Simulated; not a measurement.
**V_S-Sb_Al (+2) in a 56-atom cell of SrAl2S4 (Cccm)**

One charge state (+2) of a complex in SrAl2S4 (Cccm), run in a cell of 56 host atoms with 1 site emptied and Sb put on another atom's site.

Main program and level: unnamed code; plane-wave PAW DFT, PBEsol; relaxation and single points of a defect supercell at fixed charge in a uniform background.

### Step 1. The starting structure

The cell holds 55 atoms: 8 Sr, 15 Al, 1 Sb and 31 S. Cell: a = 14.695 Å, b = 11.978 Å, c = 11.937 Å, α = 75.8°, β = 52.2°, γ = 52.0°. It derives from SrAl2S4 (space group Cccm). Nearest the centre at fractional (0.400, 0.519, 0.855): Sb14 at 1.12 Å, Al12 at 2.37 Å, S48 at 2.66 Å, S30 at 2.88 Å, S25 at 2.97 Å, Sr6 at 3.27 Å, S49 at 3.46 Å, S32 at 3.62 Å. The cell carries charge +2.

Known beforehand: the electronic dielectric constant, (5.15, 4.65, 4.64), and the static one, (9.32, 8.46, 7.92), computed on the host (DFPT, PBEsol).

The cell's shortest repeat is 11.8 Å.

### Step 2. Relaxing the atoms, PBEsol

The atoms start from small random displacements. Forces are taken at one point at (¼, ¼, ¼). The cell holds 2 electrons fewer than the neutral one, with a uniform background that keeps it neutral on the whole.

qp2.relax/input.yaml reads:

```yaml
crystal:
  lattice:
    - [0.0, 10.36681651, 10.41477529]
    - [5.9170856, 0.0, 10.41477529]
    - [5.9170856, 10.36681651, 0.0]
  atoms:
    - { symbol: Sr, position: [0.375, 0.875, 0.125] }
    - { symbol: Sr, position: [0.375, 0.875, 0.625] }
    - { symbol: Sr, position: [0.875, 0.375, 0.125] }
    - { symbol: Sr, position: [0.875, 0.375, 0.625] }
    - { symbol: Sr, position: [0.125, 0.625, 0.375] }
    - { symbol: Sr, position: [0.125, 0.625, 0.875] }
    - { symbol: Sr, position: [0.625, 0.125, 0.375] }
    - { symbol: Sr, position: [0.625, 0.125, 0.875] }
    - { symbol: Al, position: [0.11860937, 0.88139063, 0.11981371] }
    - { symbol: Al, position: [0.11860937, 0.88139063, 0.61981371] }
    - { symbol: Al, position: [0.61860937, 0.38139063, 0.11981371] }
    - { symbol: Al, position: [0.61860937, 0.38139063, 0.61981371] }
    - { symbol: Al, position: [0.38139063, 0.61860937, 0.38018629] }
    - { symbol: Sb, position: [0.38139063, 0.61860937, 0.88018629] }
    - { symbol: Al, position: [0.88139063, 0.11860937, 0.38018629] }
    - { symbol: Al, position: [0.88139063, 0.11860937, 0.88018629] }
    - { symbol: Al, position: [0.36981371, 0.13018629, 0.36860937] }
    - { symbol: Al, position: [0.36981371, 0.13018629, 0.86860937] }
    - { symbol: Al, position: [0.86981371, 0.63018629, 0.36860937] }
    - { symbol: Al, position: [0.86981371, 0.63018629, 0.86860937] }
    - { symbol: Al, position: [0.13018629, 0.36981371, 0.13139063] }
    - { symbol: Al, position: [0.13018629, 0.36981371, 0.63139063] }
    - { symbol: Al, position: [0.63018629, 0.86981371, 0.13139063] }
    - { symbol: Al, position: [0.63018629, 0.86981371, 0.63139063] }
    - { symbol: S, position: [0.32363617, 0.67636383, 0.09106716] }
    - { symbol: S, position: [0.32363617, 0.67636383, 0.59106716] }
    - { symbol: S, position: [0.82363617, 0.17636383, 0.09106716] }
    - { symbol: S, position: [0.82363617, 0.17636383, 0.59106716] }
    - { symbol: S, position: [0.17636383, 0.82363617, 0.40893284] }
    - { symbol: S, position: [0.17636383, 0.82363617, 0.90893284] }
    - { symbol: S, position: [0.67636383, 0.32363617, 0.40893284] }
    - { symbol: S, position: [0.67636383, 0.32363617, 0.90893284] }
    - { symbol: S, position: [0.34106716, 0.15893284, 0.07363617] }
    - { symbol: S, position: [0.34106716, 0.15893284, 0.57363617] }
    - { symbol: S, position: [0.84106716, 0.65893284, 0.07363617] }
    - { symbol: S, position: [0.84106716, 0.65893284, 0.57363617] }
    - { symbol: S, position: [0.15893284, 0.34106716, 0.42636383] }
    - { symbol: S, position: [0.15893284, 0.34106716, 0.92636383] }
    - { symbol: S, position: [0.65893284, 0.84106716, 0.42636383] }
    - { symbol: S, position: [0.65893284, 0.84106716, 0.92636383] }
    - { symbol: S, position: [0.41743095, 0.91743095, 0.33256905] }
    - { symbol: S, position: [0.41743095, 0.91743095, 0.83256905] }
    - { symbol: S, position: [0.91743095, 0.41743095, 0.33256905] }
    - { symbol: S, position: [0.91743095, 0.41743095, 0.83256905] }
    - { symbol: S, position: [0.08256905, 0.08256905, 0.16743095] }
    - { symbol: S, position: [0.08256905, 0.08256905, 0.66743095] }
    - { symbol: S, position: [0.58256905, 0.58256905, 0.16743095] }
    - { symbol: S, position: [0.58256905, 0.58256905, 0.66743095] }
    - { symbol: S, position: [0.08256905, 0.58256905, 0.16743095] }
    - { symbol: S, position: [0.08256905, 0.58256905, 0.66743095] }
    - { symbol: S, position: [0.58256905, 0.08256905, 0.16743095] }
    - { symbol: S, position: [0.58256905, 0.08256905, 0.66743095] }
    - { symbol: S, position: [0.41743095, 0.41743095, 0.33256905] }
    - { symbol: S, position: [0.91743095, 0.91743095, 0.33256905] }
    - { symbol: S, position: [0.91743095, 0.91743095, 0.83256905] }
  host:
    repeats: [1, 1, 1]
    atoms:
      - { symbol: Sr, position: [0.375, 0.875, 0.125] }
      - { symbol: Sr, position: [0.375, 0.875, 0.625] }
      # ... 54 more atoms of the perfect host
total_charge: 2
basis:
  ecutwfc: 420
  xc_grid: 2
hamiltonian:
  xc: pbesol
kpoints:
  mp_grid: { grid: [1, 1, 1], shift: [0.25, 0.25, 0.25] }
scf:
  occupations: { method: fixed }
  max_iter: 80
output:
  forces: true
  charged_corrections:
    epsilon: [5.15, 4.65, 4.64]
    static_epsilon: [9.32, 8.46, 7.92]
    defect_position: [0.40014, 0.519295, 0.855177]
relax:
  f_tol: 0.03
  max_steps: 80
  random_displacement: { seed: 7954 }
checkpoint:
  write: "../qp2.relax.run"
  compress: false
  write_wavefunctions: true
  write_every: 100000
```

Launch:

```sh
$ dft run input.yaml --threads 4 --pin off --max-ram 6594MiB --backend cpu --events-out ev --progress --plain --runs-dir out
```

Numbers of over 12 decimals in the logs are rounded to 6 here.

Output:

```text
[... repeated set-up lines and file paths are left out, and long positions are rounded to six places ...]
Engine: dft, aarch64-unknown-linux-gnu
Pseudopotentials: kind: paw
Pseudopotential: Sr, paw, valence charge 10, recommended cutoff 420 eV (normal), Sr.paw
Pseudopotential: Al, paw, valence charge 3, recommended cutoff 420 eV (normal), Al.paw
Pseudopotential: Sb, paw, valence charge 15, recommended cutoff 420 eV (normal), Sb.paw
Pseudopotential: S, paw, valence charge 6, recommended cutoff 420 eV (normal), S.paw
Functional definition: PBEsol
  exchange = pbesol_x
  correlation = pbesol_c
Crystal: 55 atoms, lattice volume = 1277.713 Å³
Basis set: ecut = 420 eV, 24919 PW (Γ), exchange–correlation on 200×162×160 points (8 copies of the dense FFT grid, shifted against one another)
Bands: 217, of which v1, the nominal top of the filled ones, is band 162 counted from 1 (161 counted from 0)
Symmetry: 1 space group operations
k-points: 1
Non-local potential: Sr, projectors of the file, l = 0: 3, l = 1: 2, l = 2: 2
Non-local potential: Al, projectors of the file, l = 0: 2, l = 1: 2, l = 2: 1
Non-local potential: Sb, projectors of the file, l = 0: 2, l = 1: 2, l = 2: 2, l = 3: 2
Non-local potential: S, projectors of the file, l = 0: 2, l = 1: 2, l = 2: 2
PAW form: soft (Blöchl's): semilocal exchange-correlation on the pseudo side does not see the compensation charge
PAW frozen core: Sr, regenerated for the run's functional, and the local potential with it (the file was generated under x = pbe(κ = 0.804, μ = 0.219515), c = pbe(β = 0.066725))
PAW frozen core: Al, regenerated for the run's functional, and the local potential with it (the file was generated under x = pbe(κ = 0.804, μ = 0.219515), c = pbe(β = 0.066725))
PAW frozen core: Sb, regenerated for the run's functional, and the local potential with it (the file was generated under x = pbe(κ = 0.804, μ = 0.219515), c = pbe(β = 0.066725))
PAW frozen core: S, regenerated for the run's functional, and the local potential with it (the file was generated under x = pbe(κ = 0.804, μ = 0.219515), c = pbe(β = 0.066725))
PAW one-centre angular grid: Sr, 110 points (default); XC on 64 Gauss nodes
PAW one-centre angular grid: Al, 110 points (default); XC on 64 Gauss nodes
PAW one-centre angular grid: Sb, 590 points (default); XC on 64 Gauss nodes
PAW one-centre angular grid: S, 110 points (default); XC on 64 Gauss nodes
Initial density: superposition of atomic densities (neutral atoms scaled as one to the charged cell's electrons: chi_scale 0, normalization atom), corrected by the library's trained network
Initial wavefunctions: pseudopotential atomic-orbital guess
Functional: x = pbesol(κ = 0.804, μ = 0.123457), c = pbesol(β = 0.046)
SCF iter   1: F=—  HF=-69733.482490 eV  |F-HF|=—  |Δ(HF+E_count)|=         —  Δρ=5.92e-3  dr2=1.56e0  ethr=1.77e-3  ⟨swp⟩=6.0  Hψ=745  notcnv=0  defer=53
preconditioner: auto → Resta (q_TF=auto, 2.171 Å⁻¹)  ε∞=3.4  [insulator: Δε(μ)=2.261 eV  Ē_g=11.534 eV  n_scr=192 (ndim 8)  ℏωp=17.9 eV  f_vac=0.039  ε∞_Penn≈3.4]
SCF iter   2: F=—  HF=-69733.059948 eV  |F-HF|=—  |Δ(HF+E_count)|=   4.23e-1  Δρ=2.81e-3  dr2=3.49e-1  ethr=4.81e-4  ⟨swp⟩=3.0  Hψ=383  notcnv=0  defer=53
SCF iter   3: F=—  HF=-69732.936611 eV  |F-HF|=—  |Δ(HF+E_count)|=   1.23e-1  Δρ=9.26e-4  dr2=2.54e-2  ethr=1.08e-4  ⟨swp⟩=4.0  Hψ=323  notcnv=0  defer=53
SCF iter   4: F=—  HF=-69732.932108 eV  |F-HF|=—  |Δ(HF+E_count)|=   4.50e-3  Δρ=3.08e-4  dr2=2.35e-3  ethr=7.83e-6  ⟨swp⟩=3.0  Hψ=383  notcnv=0  defer=53
SCF iter   5: F=—  HF=-69732.933682 eV  |F-HF|=—  |Δ(HF+E_count)|=   1.57e-3  Δρ=1.06e-4  dr2=3.50e-4  ethr=7.25e-7  ⟨swp⟩=3.0  Hψ=323  notcnv=0  defer=53
SCF iter   6: F=—  HF=-69732.933824 eV  |F-HF|=—  |Δ(HF+E_count)|=   1.42e-4  Δρ=3.91e-5  dr2=4.56e-5  ethr=1.08e-7  ⟨swp⟩=2.0  Hψ=291  notcnv=0  defer=53
SCF iter   7: F=-69732.933878 eV  HF=-69732.933875 eV  |F-HF|=3.04e-6  |Δ(HF+E_count)|=   5.10e-5  Δρ=1.43e-5  dr2=6.70e-6  ethr=6.94e-9  ⟨swp⟩=5.0  Hψ=695  notcnv=0
SCF 1 converged in 7 iterations: F = -69732.933878 eV  dr2 = 6.70e-6
  greatest PAW one-centre occupation: 0.997 electrons in one spin orbital (limit 2), on the Sb atom at site 13 (counted from 0), in its partial waves of l = 2
relax step   1: F+E_penalty+E_count = -69732.93387821 eV  Δ(F+E_penalty+E_count) = +0.000e0 eV  max|allowed force component| = 3.996e0 eV/Å  Δτ_max = 0.0000 Å  (7 SCF iters, dr2 threshold 2.25e-5 eV, accepted)
[... the SCF cycles and remarks between the steps are left out from here to the last step ...]
relax step   2: F+E_penalty+E_count = -69734.68332626 eV  Δ(F+E_penalty+E_count) = -1.749e0 eV  max|allowed force component| = 1.051e0 eV/Å  Δτ_max = 0.1947 Å  (5 SCF iters, dr2 threshold 1.00e-4 eV, accepted)
relax step   3: F+E_penalty+E_count = -69735.29255266 eV  Δ(F+E_penalty+E_count) = -6.092e-1 eV  max|allowed force component| = 7.879e-1 eV/Å  Δτ_max = 0.1944 Å  (6 SCF iters, dr2 threshold 6.90e-5 eV, accepted)
relax step   4: F+E_penalty+E_count = -69735.45205054 eV  Δ(F+E_penalty+E_count) = -1.595e-1 eV  max|allowed force component| = 5.114e-1 eV/Å  Δτ_max = 0.2000 Å  (5 SCF iters, dr2 threshold 4.29e-5 eV, accepted)
relax step   5: F+E_penalty+E_count = -69735.57237131 eV  Δ(F+E_penalty+E_count) = -1.203e-1 eV  max|allowed force component| = 3.825e-1 eV/Å  Δτ_max = 0.2000 Å  (5 SCF iters, dr2 threshold 1.00e-4 eV, accepted)
relax step   6: F+E_penalty+E_count = -69735.70437899 eV  Δ(F+E_penalty+E_count) = -1.320e-1 eV  max|allowed force component| = 4.130e-1 eV/Å  Δτ_max = 0.1949 Å  (5 SCF iters, dr2 threshold 6.17e-5 eV, accepted)
relax step   7: F+E_penalty+E_count = -69735.81408680 eV  Δ(F+E_penalty+E_count) = -1.097e-1 eV  max|allowed force component| = 3.030e-1 eV/Å  Δτ_max = 0.1953 Å  (5 SCF iters, dr2 threshold 9.54e-5 eV, accepted)
relax step   8: F+E_penalty+E_count = -69735.85382131 eV  Δ(F+E_penalty+E_count) = -3.973e-2 eV  max|allowed force component| = 1.558e-1 eV/Å  Δτ_max = 0.1931 Å  (5 SCF iters, dr2 threshold 4.94e-5 eV, accepted)
relax step   9: F+E_penalty+E_count = -69735.77961547 eV  Δ(F+E_penalty+E_count) = +7.421e-2 eV  max|allowed force component| = 3.811e-1 eV/Å  Δτ_max = 0.1766 Å  (6 SCF iters, dr2 threshold 6.41e-6 eV, rejected (line search))
relax step  10: F+E_penalty+E_count = -69735.86439367 eV  Δ(F+E_penalty+E_count) = -1.057e-2 eV  max|allowed force component| = 1.038e-1 eV/Å  Δτ_max = 0.0387 Å  (8 SCF iters, accepted)
relax step  11: F+E_penalty+E_count = -69735.87039052 eV  Δ(F+E_penalty+E_count) = -5.997e-3 eV  max|allowed force component| = 4.623e-2 eV/Å  Δτ_max = 0.0289 Å  (5 SCF iters, dr2 threshold 2.85e-6 eV, accepted)
SCF iter   1: F=—  HF=-69735.870193 eV  |F-HF|=—  |Δ(HF+E_count)|=         —  Δρ=2.16e-4  dr2=6.35e-4  ethr=1.83e-6  ⟨swp⟩=5.0  Hψ=404  notcnv=0  defer=53
SCF iter   2: F=—  HF=-69735.870078 eV  |F-HF|=—  |Δ(HF+E_count)|=   1.15e-4  Δρ=1.11e-4  dr2=1.48e-4  ethr=1.96e-7  ⟨swp⟩=3.0  Hψ=380  notcnv=0  defer=53
SCF iter   3: F=—  HF=-69735.870046 eV  |F-HF|=—  |Δ(HF+E_count)|=   3.13e-5  Δρ=2.14e-5  dr2=7.47e-6  ethr=4.57e-8  ⟨swp⟩=3.0  Hψ=272  notcnv=0  defer=50
SCF iter   4: F=—  HF=-69735.871093 eV  |F-HF|=—  |Δ(HF+E_count)|=   1.05e-3  Δρ=5.25e-6  dr2=7.33e-7  ethr=2.31e-9  ⟨swp⟩=2.0  Hψ=261  notcnv=0  defer=50
SCF iter   5: F=-69735.871093 eV  HF=-69735.871093 eV  |F-HF|=9.31e-10  |Δ(HF+E_count)|=   5.75e-8  Δρ=1.94e-6  dr2=9.22e-8  ethr=3.09e-11  ⟨swp⟩=5.0  Hψ=768  notcnv=0
SCF 12 converged in 5 iterations: F = -69735.871093 eV  dr2 = 9.22e-8
relax step  12: F+E_penalty+E_count = -69735.87109334 eV  Δ(F+E_penalty+E_count) = -7.028e-4 eV  max|allowed force component| = 9.879e-3 eV/Å  Δτ_max = 0.0083 Å  (5 SCF iters, accepted)
NSCF: frozen V_eff on 1 k-points
the band table was solved once a step of the walk had ended and its energy, with any forces and stress, was formed, with the checks that follow a solve (1193 applications of the Hamiltonian). They found nothing against the state; [...]
SCF converged after 5 iterations
Free energy (F): -69735.871093 eV
Harris-Foulkes:  -69735.871093 eV  (|F-HF|=9.31e-10)
Internal energy: -69735.871093 eV  (E = F + TS)
E sigma→0 (E₀):  -69735.871093 eV
Fermi energy:    4.426210 eV
--- Per-component energies (eV) ---
  E_band       = -1223.745158
  E_kinetic    = 5834.703404
  E_local      = -12510.232408  (includes V_loc(G=0)·N_el)
  E_nonlocal   = 3025.224791
  E_hartree    = 4000.639298
  E_xc         = -5084.013689
  E_vxc        = -4537.854101  (∫ρ·V_xc dr)
  E_paw        = -50587.140645  (= ΣΔE_a)
  E_vpaw       = -1036.866165  (= ΣTr[D̂ρ^β])
  E_aug_tail   = -0.000001  (compensation charges beyond the density's cutoff)
  E_ewald      = -14418.665994
  E_core_change = 3.614150  (= ΣΔE_core)
  E_smearing   = -0.000000  (= −TS)
  E_closure    = -0.000000  (closes the sum)
  E_deformation_potential = 24.523350  (in the stress; not in F)
  Σ components = -69735.871093   (vs F -69735.871093, Δ=0.00e0)
--- Forces (eV/Å), atoms counted from 1 ---
  atom   1  Sr    -0.00145430    -0.00059122     0.00004884
  atom   2  Sr     0.00143877     0.00179203     0.00226911
  [... 3 atoms left out ...]
  atom   6  Sr     0.00287778     0.00026231    -0.00267440
  [... 1 atom left out ...]
  atom   8  Sr    -0.00115673    -0.00018530     0.00144051
  [... 3 atoms left out ...]
  atom  12  Al     0.00168768     0.00383676     0.00253074
  [... 1 atom left out ...]
  atom  14  Sb    -0.00696672    -0.00230024    -0.00419439
  [... 10 atoms left out ...]
  atom  25  S     -0.00170074    -0.00370313    -0.00140587
  atom  26  S      0.00330195     0.00581567     0.00055473
  [... 3 atoms left out ...]
  atom  30  S      0.00080678     0.00276046    -0.00007143
  [... 1 atom left out ...]
  atom  32  S      0.00234398    -0.00290750     0.00148522
  [... 15 atoms left out ...]
  atom  48  S     -0.00443293    -0.00098189     0.00154859
  atom  49  S     -0.00039456     0.00092200     0.00836389
  [... 6 atoms left out ...]
  max |Σ_I F_I| component: 8.14e-5 eV/Å
--- Charged-cell corrections in eV (Makov–Payne, q = +2.000 e, ε = [9.320, 8.460, 7.920]) ---
  F (periodic)     = -69735.871093  (uncorrected; the corrections below are reported, never added to it)
  E_corr1          = +0.892876  (monopole, q²α_M/2ε̄L, of the cell on which ε is isotropic)
  F Makov-Payne    = -69734.978217  (F + E_corr1; no measured alignment; for a localised charge, not one spread in a band: unchecked)
  no potential alignment in this run, which stands beside a crystal: run the host's input off dft write-host-input, and read the two finished runs by dft place-levels (neither reads a slab, a wire or a sheet, whose cell leaves a vacuum)
--- Band table (eV) ---
  k-point 0: bands = ["-29.1666", "-29.1130", "-28.9613", "-28.9449", [... 209 left out ...] "10.6342", "10.6527", "10.7136", "10.7584"]
--- Relaxed structure (12 steps of the walk, 11 accepted, 0 SCFs on fresh bases) ---
  F+E_penalty+E_count = -69735.87109334 eV   max|allowed force component| = 9.879e-3 eV/Å
  atoms:
    - { symbol: Sr, position: [0.374289, 0.878799, 0.127734] }
    - { symbol: Sr, position: [0.368018, 0.883079, 0.628000] }
    [... 3 atoms left out ...]
    - { symbol: Sr, position: [0.097997, 0.641572, 0.885149] }
    [... 1 atom left out ...]
    - { symbol: Sr, position: [0.634541, 0.112654, 0.868221] }
    [... 3 atoms left out ...]
    - { symbol: Al, position: [0.716424, 0.395448, 0.518626] }
    [... 1 atom left out ...]
    - { symbol: Sb, position: [0.388465, 0.570794, 0.884634] }
    [... 10 atoms left out ...]
    - { symbol: S, position: [0.322567, 0.675188, 0.095507] }
    - { symbol: S, position: [0.320548, 0.674850, 0.596511] }
    [... 3 atoms left out ...]
    - { symbol: S, position: [0.177866, 0.812945, 0.911744] }
    [... 1 atom left out ...]
    - { symbol: S, position: [0.666131, 0.328168, 0.911380] }
    [... 15 atoms left out ...]
    - { symbol: S, position: [0.577107, 0.595576, 0.678423] }
    - { symbol: S, position: [0.080787, 0.578808, 0.169157] }
    [... 6 atoms left out ...]
```

Wall time 1.8 min (4 threads of Arm Neoverse V2, shared host); peak memory 1.9 GiB.

Relaxation path:

```
step  energy less that of the first step (eV)  largest force component (eV/Å)
   1                                   0.0000                          3.9964
   2                                  -1.7494                          1.0510
   3                                  -2.3587                          0.7879
   4                                  -2.5182                          0.5114
   5                                  -2.6385                          0.3825
   6                                  -2.7705                          0.4129
   7                                  -2.8802                          0.3030
   8                                  -2.9199                          0.1558
   9                                  -2.8457                          0.3811
  10                                  -2.9305                          0.1038
  11                                  -2.9365                          0.0462
  12                                  -2.9372                          0.0099
```

Relaxation step 9 was tried and not accepted.

The atoms that moved most (Å, from the sites as typed, ahead of the random displacement, the mean shift of all atoms taken out):

| atom | dx | dy | dz | length |
| --- | --- | --- | --- | --- |
| Al12 | -0.520 | -0.027 | 1.160 | 1.272 |
| Sb14 | -0.261 | 0.127 | -0.429 | 0.518 |
| Sr6 | 0.154 | -0.167 | -0.114 | 0.254 |
| Sr4 | 0.071 | 0.183 | 0.071 | 0.209 |
| S28 | -0.006 | -0.031 | 0.169 | 0.172 |
| S48 | 0.138 | 0.065 | 0.074 | 0.169 |
| Sr3 | -0.131 | -0.084 | -0.033 | 0.159 |
| S43 | 0.143 | -0.034 | -0.044 | 0.153 |

The largest force component ends at 0.0099 eV/Å, within the tolerance of 0.03 eV/Å. The energy fell by 2.94 eV, counted from the randomly displaced start.

The atoms nearest to the centre after the run:

```csv
atom,distance (Å)
Sb14,0.660
S48,2.704
S30,2.792
S25,3.001
Al12,3.389
S49,3.494
Sr6,3.505
S32,3.522
```

(Part 1 of 2 ends here.)

[Logs are printed without paths, hosts, clocks, repeated set-up lines and the standing remarks that a program may print on its own settings, such as how far it seeks lower states.]

[Hosts, paths, dates, database ids (printed as entryN), source tags and the programs' standing remarks are cut or masked in the printed files.]

[A defect's name tells the site on which it was built; relaxed atoms can leave that site.]

[For some hosts the program warned that the k-mesh of the response run may be too coarse for force constants and the static dielectric constant; such warnings are not shown here.]
